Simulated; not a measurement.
# Magnetic state of hypothetical GdNiSn3 from several starts, part 2 of 2

Does hypothetical GdNiSn3 prefer parallel or opposed moments?

Plane-wave spin-polarised DFT; first run at PBE with U = 6 eV on Gd f; each input names its own settings.

So far: The starting structure; A first, coarse relaxation; Relaxation. The relaxed cell has a = 4.763, c = 10.612 Å (conventional setting).

In doubt: couplings from runs with rigid moments are approximate, which bears on exchange couplings and what follows from them.

## Step 4: Order 1, typed as ferro ++

Level of this step: PBE with U = 6 eV on Gd f; plane-wave spin-polarised DFT, collinear, default PAW files, self-consistent single point.

A self-consistent run from these starting moments shows which magnetic state they lead to.

All moments start parallel, the simplest order.

File input.yaml:

```yaml
crystal:
  lattice:
    - [-2.3812853, 2.3812853, 5.30588743]
    - [2.3812853, -2.3812853, 5.30588743]
    - [2.3812853, 2.3812853, -5.30588743]
  atoms:
    - { symbol: Gd, position: [0.98574269, 0.98574269, 0.0], spin: 7.0 }
    - { symbol: Ni, position: [0.67677329, 0.67677329, 0.0], spin: 1.0 }
    - { symbol: Sn, position: [0.44398889, 0.44398889, 0.0] }
    - { symbol: Sn, position: [0.25524757, 0.75524757, 0.5] }
    - { symbol: Sn, position: [0.75524757, 0.25524757, 0.5] }
magnetization:
  spin_polarized: true
kpoints:
  mp_grid: { grid: [10, 10, 10] }
hamiltonian:
  xc: pbe
  hubbard: { sites: [{ species: Gd, l: f, u_eff: 6.0 }] }
scf:
  occupations: { method: fermi_dirac, width: 0.1 }
  lower_state_search: "off"
checkpoint:
  write: ground.run
  compress: false
  write_wavefunctions: false
  write_every: 100000
output:
  write_density: true
  write_potential: true
  elf: true
  volumetric_format: npy
```

The run is started by

```console
dft run input.yaml --threads 2 --pin off --max-ram 5120MiB --backend cpu --events-out ev --progress --plain --runs-dir out
```

Numbers of over 12 decimals in the logs are rounded to 6 here.

The program printed:

```text
[...]
Crystal: 5 atoms, lattice volume = 120.349 Å³
Basis set: ecut = 420 eV, 2393 PW (Γ)
Bands: 52, of which v1, the nominal top of the filled ones, is band 39 counted from 1 (38 counted from 0)
Symmetry: 8 space group operations
[...]
k-points: 102 of 1000 (time reversal used)
[...]
Starting moments: Σ|m| = 8 μB on 2 of 5 sites
[...]
SCF iter   1: F=—  HF=-33244.051760 eV  |F-HF|=—  |Δ(HF+E_count)|=         —  Δρ=1.62e-1 (↑1.32e-1 ↓1.62e-1)  dr2=6.06e0  dr2_m=2.31e1  M=7.780 μB ∫|m|=8.097 μB  β_m=0.30  ethr=3.10e-3  ⟨swp⟩=7.6  Hψ=42780  notcnv=0
[...]
SCF iter  16: F=-33246.218549 eV  HF=-33246.218549 eV  |F-HF|=3.19e-8  |Δ(HF+E_count)|=   2.92e-7  Δρ=5.17e-6 (↑5.17e-6 ↓2.19e-6)  dr2=6.98e-8  dr2_m=5.20e-9  M=7.239 μB ∫|m|=7.435 μB  ethr=1.28e-10  ⟨swp⟩=5.6  Hψ=37162  notcnv=0
the search or the solves at the SCF's close seem to have found levels that the self-consistency loop had missed (the run counts 1). By its estimate they hold under 1e-12 electrons; where the run keeps them, the occupations were computed again with them
SCF 1 converged in 16 iterations: F = -33246.218549 eV  dr2 = 6.98e-8
[...]
SCF converged after 16 iterations
Magnetization: 7.2392 μB (42.6196 up, 35.3804 down)
Absolute magnetization: 7.4413 μB (∫|ρ↑−ρ↓|, with the PAW one-centre terms)
[...]
Per-site moments (μB) at R_I (Å): [(7.167643, 1.352469), (-0.0043327, 1.018980), (-0.00568491, 1.018980), (-0.00862238, 1.040612), (-0.00862238, 1.040612)]
Free energy (F): -33246.218549 eV
[...]
Internal energy: -33246.143702 eV  (E = F + TS)
E sigma→0 (E₀):  -33246.181125 eV
Entropy (-TS):   -0.074848 eV (-14.970 meV/atom)
Fermi energy:    12.762853 eV
[...]
--- Band table (eV; the first three rows and the last of 204) ---
  k-point 0 ↑: bands = [... 35 lower, 9.0683, 10.4198, 10.5377, 10.6003, 11.0088, 11.0088, 12.2760, 12.5328, ... 9 higher]
  k-point 1 ↑: bands = [... 35 lower, 9.3911, 10.5115, 10.5483, 10.5627, 10.9483, 11.0201, 11.5640, 12.0825, ... 9 higher]
  k-point 2 ↑: bands = [... 35 lower, 9.5782, 10.3299, 10.4012, 10.6029, 10.6817, 10.9133, 11.1258, 12.8050, ... 9 higher]
  k-point 101 ↓: bands = [... 35 lower, 13.8962, 13.8962, 14.0759, 14.3077, 14.4374, 14.4374, 14.5620, 14.8058, ... 9 higher]
Occupation matrices written to <dir>
```

Run time: 99 s. Hardware: 2 threads of Arm Neoverse V2, shared host; peak memory 1.2 GiB; 3.2 min of CPU time.

Reading the cycles: dr2 is the Hartree energy of the density residual (eV), the measure of convergence; HF is the Harris–Foulkes estimate of the energy, which meets the free energy F at convergence.

Site moment by atom:

```
atom  site moment (μB)
 Gd1              7.17
 Ni2              0.00
 Sn3             -0.01
 Sn4             -0.01
 Sn5             -0.01
```

The run ends ferromagnetic, with moments up to 7.17 μB; some typed moments fell under 0.15 μB.

Spin density in the ac plane of the conventional cell at fractional y = 0.000, with atoms of Gd and Ni and Sn within 0.2 Å of it.

Ten even steps from '0' (0 e/Å³) to '9' (12 e/Å³), each cell a mean:
```
94000000000017
20000000000001
00000000000000
00000000000000
00000000000000
00000000000000
00000000000000
00000000000000
00000000000000
00000000000000
00000000000000
00000000000000
00000000000000
00000000000000
00000000000000
00000000000000
00000000000000
00000000000000
00000000000000
00000000000000
00000000000000
00000000000000
10000000000000
73000000000015
```
Columns run along a (4.8 Å), rows up along c (10.6 Å), edges of the conventional cell, whose origin can differ from the input's. Atoms in or near the plane, at fractional coordinates: Gd at (0.00, 0.99), Ni at (0.00, 0.68), Sn at (0.00, 0.44), Sn at (0.50, 0.26), Sn at (0.50, 0.76).

Valence density in the ac plane of the conventional cell at fractional y = 0.000, with atoms of Gd and Ni and Sn within 0.2 Å of it. It is the smooth field of the valence electrons, not physical close to the nuclei.

Ten steps, logarithmic in the rise over the least value, from '_' (0 e/Å³) to '@' (44 e/Å³), each cell a mean:
```
##**--..______________::++**
++==::________________..--++
::..____________________....
__________........__________
________..--==++==::________
....__..::==####++--..__....
##==::....--++**++::....--**
@@##--......::--::......++@@
##++::________________..--##
::..____________________..::
....____________________....
--::..________________..::--
**++::..______________..==**
##++--..______________..==**
==--..________________..::==
....______........______....
________..--==++==::________
________..==####++--..______
________..--++**++::________
__________..::--::..________
____________________________
..________________________..
==--..________________..::==
**++--..______________::==**
```
Columns run along a (4.8 Å), rows up along c (10.6 Å), edges of the conventional cell, whose origin can differ from the input's. Atoms in or near the plane, at fractional coordinates: Gd at (0.00, 0.99), Ni at (0.00, 0.68), Sn at (0.00, 0.44), Sn at (0.50, 0.26), Sn at (0.50, 0.76).

ELF in the ac plane of the conventional cell at fractional y = 0.000, with atoms of Gd and Ni and Sn within 0.2 Å of it. It is the smooth field of the valence electrons, not physical close to the nuclei.

Values, 24 rows by 14 columns, each cell a mean:
```
0.44 0.77 0.73 0.34 0.09 0.13 0.20 0.22 0.17 0.09 0.17 0.57 0.81 0.61
0.79 0.75 0.51 0.19 0.13 0.26 0.36 0.38 0.32 0.18 0.12 0.34 0.67 0.79
0.47 0.36 0.19 0.14 0.28 0.40 0.43 0.43 0.43 0.35 0.19 0.13 0.27 0.43
0.20 0.20 0.22 0.32 0.38 0.36 0.32 0.31 0.34 0.38 0.37 0.26 0.20 0.20
0.30 0.31 0.36 0.41 0.35 0.26 0.14 0.12 0.21 0.32 0.39 0.40 0.33 0.30
0.21 0.22 0.30 0.39 0.32 0.15 0.02 0.00 0.07 0.26 0.36 0.35 0.24 0.21
0.38 0.28 0.22 0.33 0.34 0.22 0.07 0.05 0.13 0.29 0.36 0.26 0.24 0.35
0.62 0.39 0.22 0.27 0.38 0.34 0.28 0.27 0.31 0.37 0.35 0.21 0.29 0.53
0.43 0.31 0.19 0.23 0.37 0.40 0.38 0.38 0.39 0.40 0.31 0.18 0.24 0.38
0.24 0.23 0.23 0.27 0.29 0.30 0.30 0.30 0.30 0.30 0.29 0.25 0.22 0.23
0.34 0.35 0.38 0.37 0.30 0.21 0.15 0.15 0.18 0.26 0.35 0.38 0.36 0.34
0.23 0.29 0.35 0.40 0.38 0.25 0.15 0.13 0.19 0.32 0.41 0.37 0.32 0.25
0.02 0.11 0.28 0.36 0.43 0.35 0.25 0.23 0.30 0.41 0.40 0.33 0.19 0.05
0.01 0.08 0.26 0.36 0.45 0.43 0.39 0.38 0.41 0.46 0.41 0.31 0.17 0.02
0.15 0.22 0.31 0.39 0.47 0.46 0.44 0.43 0.45 0.47 0.44 0.34 0.27 0.18
0.31 0.33 0.36 0.41 0.39 0.34 0.32 0.31 0.33 0.36 0.41 0.39 0.34 0.32
0.33 0.33 0.33 0.33 0.30 0.25 0.14 0.12 0.20 0.29 0.31 0.33 0.32 0.33
0.21 0.22 0.25 0.28 0.29 0.16 0.02 0.00 0.07 0.26 0.29 0.27 0.23 0.21
0.16 0.18 0.25 0.31 0.31 0.23 0.07 0.05 0.14 0.29 0.31 0.28 0.20 0.17
0.15 0.17 0.24 0.34 0.36 0.33 0.29 0.27 0.31 0.35 0.36 0.29 0.20 0.16
0.11 0.11 0.15 0.26 0.36 0.39 0.38 0.38 0.39 0.38 0.31 0.20 0.13 0.11
0.36 0.26 0.13 0.10 0.17 0.26 0.30 0.30 0.28 0.22 0.13 0.11 0.20 0.33
0.77 0.69 0.44 0.14 0.06 0.10 0.14 0.14 0.12 0.08 0.08 0.29 0.60 0.75
0.57 0.79 0.71 0.31 0.07 0.08 0.12 0.12 0.10 0.06 0.15 0.54 0.80 0.68
```
Columns run along a (4.8 Å), rows up along c (10.6 Å), edges of the conventional cell, whose origin can differ from the input's. Atoms in or near the plane, at fractional coordinates: Gd at (0.00, 0.99), Ni at (0.00, 0.68), Sn at (0.00, 0.44), Sn at (0.50, 0.26), Sn at (0.50, 0.76).

## Step 5: Run 2 (antiferro q=(0,0,1/2) +−+−)

Wavevectors q are in fractions of the reciprocal vectors of the first cell as typed.

Now an order with opposed moments, at the same cutoff and smearing.

The cell is doubled to 10 atoms to hold this order.

input.yaml, the sections that differ from step 4:

```yaml
crystal:
  lattice:
    - [-2.3812853, 2.3812853, 5.30588743]
    - [2.3812853, -2.3812853, 5.30588743]
    - [4.7625706, 4.7625706, -10.61177486]
  atoms:
    - { symbol: Gd, position: [0.98574269, 0.98574269, 0.0], spin: 7.0 }
    - { symbol: Gd, position: [0.98574269, 0.98574269, 0.5], spin: -7.0 }
    - { symbol: Ni, position: [0.67677329, 0.67677329, 0.0], spin: 1.0 }
    - { symbol: Ni, position: [0.67677329, 0.67677329, 0.5], spin: -1.0 }
    - { symbol: Sn, position: [0.44398889, 0.44398889, 0.0] }
    - { symbol: Sn, position: [0.44398889, 0.44398889, 0.5] }
    - { symbol: Sn, position: [0.25524757, 0.75524757, 0.25] }
    - { symbol: Sn, position: [0.25524757, 0.75524757, 0.75] }
    - { symbol: Sn, position: [0.75524757, 0.25524757, 0.25] }
    - { symbol: Sn, position: [0.75524757, 0.25524757, 0.75] }
kpoints:
  mp_grid: { grid: [10, 10, 5] }
# magnetization, hamiltonian, scf, checkpoint: as in step 4
# output: removed
```

The program printed:

```text
[...]
Crystal: 10 atoms, lattice volume = 240.697 Å³
Basis set: ecut = 420 eV, 4749 PW (Γ)
Bands: 104, of which v1, the nominal top of the filled ones, is band 78 counted from 1 (77 counted from 0)
Symmetry: 4 space group operations
[...]
k-points: 93 of 500 (time reversal used)
[...]
Starting moments: Σ|m| = 16 μB on 4 of 10 sites
Starting magnetic order: antiferromagnet; a translation exchanges its spin sublattices: spin-degenerate at every k-point
[...]
SCF iter   1: F=—  HF=-66488.156404 eV  |F-HF|=—  |Δ(HF+E_count)|=         —  Δρ=1.48e-1 (↑1.48e-1 ↓1.48e-1)  dr2=1.20e1  dr2_m=4.63e1  M=0.000 μB ∫|m|=16.119 μB  β_m=0.30  ethr=3.10e-3  ⟨swp⟩=6.1  Hψ=38653  notcnv=0  defer=55
[...]
SCF iter  18: F=-66492.435244 eV  HF=-66492.435244 eV  |F-HF|=6.27e-9  |Δ(HF+E_count)|=   9.40e-9  Δρ=8.99e-7 (↑8.99e-7 ↓8.99e-7)  dr2=7.52e-9  dr2_m=5.55e-11  M=0.000 μB ∫|m|=14.810 μB  ethr=6.41e-11  ⟨swp⟩=1.8  Hψ=20886  notcnv=0
SCF 1 converged in 18 iterations: F = -66492.435244 eV  dr2 = 7.52e-9
[...]
SCF converged after 18 iterations
Magnetization: 0.0000 μB (78.0000 up, 78.0000 down)
Absolute magnetization: 14.8181 μB (∫|ρ↑−ρ↓|, with the PAW one-centre terms)
[...]
Per-site moments (μB) at R_I (Å): [(7.170360, 1.352469), (-7.170360, 1.352469), (-0.011251, 1.018980), (0.011251, 1.018980), (-0.00177857, 1.018980), (0.00177857, 1.018980), (-2.0723493880696691e-16, 1.040612), (1.3506105635335722e-16, 1.040612), (3.718108817820477e-17, 1.040612), (-1.5576707267285274e-16, 1.040612)]
Free energy (F): -66492.435244 eV
[...]
Internal energy: -66492.281459 eV  (E = F + TS)
E sigma→0 (E₀):  -66492.358351 eV
Entropy (-TS):   -0.153785 eV (-15.378 meV/atom)
Fermi energy:    12.776813 eV
[...]
Occupation matrices written to <dir>
```

Elapsed: 3.5 min, on 2 threads; peak memory 3.2 GiB.

Site moment by atom:

```
atom  site moment (μB)
 Gd1              7.17
 Gd2             -7.17
 Ni3             -0.01
 Ni4              0.01
 Sn5              0.00
 Sn6              0.00
 Sn7              0.00
 Sn8              0.00
 Sn9              0.00
Sn10              0.00
```

The run ends antiferromagnetic, with moments up to 7.17 μB; some typed moments fell under 0.15 μB, 0.185 meV an atom above the first run in free energy.

## Step 6: Run 3 (antiferro q=(1/2,1/2,1/2) +−+−)

The density is converged from the given moments; the state reached depends on that start.

The cell is doubled to 10 atoms to hold this order.

This run holds the same structure in another cell (a 6.284 → 12.569 Å, b 6.284 → 10.612 Å, c 12.569 → 4.763 Å, α 135.5 → 90.0°, β 135.5 → 67.7°, γ 64.8 → 32.4°).

input.yaml, the sections that differ from step 5:

```yaml
crystal:
  lattice:
    - [-4.7625706, 4.7625706, 10.61177486]
    - [0.0, 0.0, 10.61177486]
    - [0.0, 4.7625706, 0.0]
  atoms:
    - { symbol: Gd, position: [0.0, 0.98574269, 0.0], spin: 7.0 }
    - { symbol: Gd, position: [0.5, 0.98574269, 0.0], spin: -7.0 }
    - { symbol: Ni, position: [0.0, 0.67677329, 0.0], spin: 1.0 }
    - { symbol: Ni, position: [0.5, 0.67677329, 0.0], spin: -1.0 }
    - { symbol: Sn, position: [0.0, 0.44398889, 0.0] }
    - { symbol: Sn, position: [0.5, 0.44398889, 0.0] }
    - { symbol: Sn, position: [0.5, 0.75524757, 0.5] }
    - { symbol: Sn, position: [0.0, 0.75524757, 0.5] }
    - { symbol: Sn, position: [0.0, 0.25524757, 0.5] }
    - { symbol: Sn, position: [0.5, 0.25524757, 0.5] }
kpoints:
  mp_grid: { grid: [5, 10, 10] }
# magnetization, hamiltonian, scf, checkpoint: as in step 5
```

The program printed:

```text
[...]
Free energy (F): -66492.432644 eV
[...]
Internal energy: -66492.279329 eV  (E = F + TS)
E sigma→0 (E₀):  -66492.355986 eV
Entropy (-TS):   -0.153315 eV (-15.332 meV/atom)
Fermi energy:    12.769742 eV
[...]
Occupation matrices written to <dir>
[key lines of the parts left out:]
SCF converged after 18 iterations
Magnetization: 0.0000 μB (78.0000 up, 78.0000 down)
```

Run time: 2.3 min. Hardware: 2 threads; peak memory 2.3 GiB.

Site moment by atom:

```
atom  site moment (μB)
 Gd1              7.16
 Gd2             -7.16
 Ni3             -0.01
 Ni4              0.01
 Sn5              0.01
 Sn6             -0.01
 Sn7              0.00
 Sn8              0.00
 Sn9              0.00
Sn10              0.00
```

The run ends antiferromagnetic, with moments up to 7.16 μB; some typed moments fell under 0.15 μB, 0.445 meV an atom above the first run in free energy.

## Step 7: Run 4 (antiferro q=(1/2,1/2,1/2) +−−+)

The cell is doubled to 10 atoms to hold this order.

Edit input.yaml of step 6 so:

```diff
@@ -8,4 +8,4 @@
     - { symbol: Gd, position: [0.5, 0.98574269, 0.0], spin: -7.0 }
-    - { symbol: Ni, position: [0.0, 0.67677329, 0.0], spin: 1.0 }
-    - { symbol: Ni, position: [0.5, 0.67677329, 0.0], spin: -1.0 }
+    - { symbol: Ni, position: [0.0, 0.67677329, 0.0], spin: -1.0 }
+    - { symbol: Ni, position: [0.5, 0.67677329, 0.0], spin: 1.0 }
     - { symbol: Sn, position: [0.0, 0.44398889, 0.0] }
```

The program printed:

```text
[...]
Crystal: 10 atoms, lattice volume = 240.697 Å³
Basis set: ecut = 420 eV, 4715 PW (Γ), FFT grids on a1−a2−a3, a2, a3
Bands: 104, of which v1, the nominal top of the filled ones, is band 78 counted from 1 (77 counted from 0)
Symmetry: 8 space group operations
[...]
k-points: 63 of 500 (time reversal used)
[...]
Free energy (F): -66492.432644 eV
[...]
Internal energy: -66492.279329 eV  (E = F + TS)
E sigma→0 (E₀):  -66492.355987 eV
Entropy (-TS):   -0.153315 eV (-15.331 meV/atom)
Fermi energy:    12.769739 eV
[...]
Occupation matrices written to <dir>
[key lines of the parts left out:]
SCF converged after 18 iterations
Magnetization: 0.0000 μB (78.0000 up, 78.0000 down)
```

The job ended after 2.3 min (2 threads; peak memory 2.3 GiB).

The run ends antiferromagnetic, with moments up to 7.16 μB; some typed moments fell under 0.15 μB, 0.445 meV an atom above the first run in free energy.

## Step 8: Energies of the orders

Lowest of the starts tried; no proof of the ground state; magnetic atoms are those with over 0.25 μB in the lowest state with moments; «order kept» is no where a typed moment turned over or fell under 0.15 μB. Ranking, by row:

```
                   typed order        final state  order kept  energy over the lowest (meV an atom)  energy (meV a magnetic atom)  largest moment (μB)  net moment (μB a cell)  atoms
                      ferro ++      ferromagnetic          no                                     0                             0                7.168                   7.239      5
    antiferro q=(0,0,1/2) +-+-  antiferromagnetic          no                                 0.185                         0.927                 7.17                       0     10
antiferro q=(1/2,1/2,1/2) +-+-  antiferromagnetic          no                                 0.445                         2.227                7.162                       0     10
antiferro q=(1/2,1/2,1/2) +--+  antiferromagnetic          no                                 0.445                         2.227                7.162                       0     10
```

## Step 9: Outcome

```
lowest state found                : ferromagnetic (typed ferro ++)
largest site moment in that state : 7.17 μB
net moment a cell in that state   : 7.24 μB
next state                        : antiferromagnetic, 0.927 meV a magnetic atom higher
```

What this shows: Of the runs that finished, the ferromagnetic state from the start «ferro ++» lies lowest, with moments up to 7.17 μB, 0.93 meV a magnetic atom below the next, an antiferromagnetic state. The two lowest states lie so close that the mesh, the functional or spin–orbit coupling could swap them. A coupling run on the lowest state with moments reads a negative rotation (-3.0 meV a cell at q = (0.25, -0.25, 0.25) of its cell, a point of a coarse mesh), so another order, collinear or not, may lie lower; for orders in the ranking the self-consistent energies outweigh this reading. These are free energies at a smearing of 0.1 eV. Over both relaxations the volume changed by +26.5 %. The shortest Ni–Ni distance went from 4.32 to 4.76 Å.

Caveats: Only free energies at a smearing of 0.1 eV are compared; with states at the Fermi level the differences shift at zero width. Only the starts of this study were tried, which is no proof of the ground state: further patterns and wavevectors are not in the ranking. The program's own search for lower states was off in the run that this rests on. The 4f shell is half filled, so it carries no orbital moment to first order.

[Logs and program files are shortened in this print: banners, set-up blocks, solver, clock and traceback lines can be left out without a mark of their own.]

[Logs are printed without paths, hosts, clocks, repeated set-up lines and the standing remarks that a program may print on its own settings, such as how far it seeks lower states.]

[Hosts, paths, dates, database ids (printed as entryN), source tags and the programs' standing remarks are cut or masked in the printed files.]

[Where a cell is said to come from a database of computed structures, the database is the Materials Project.]
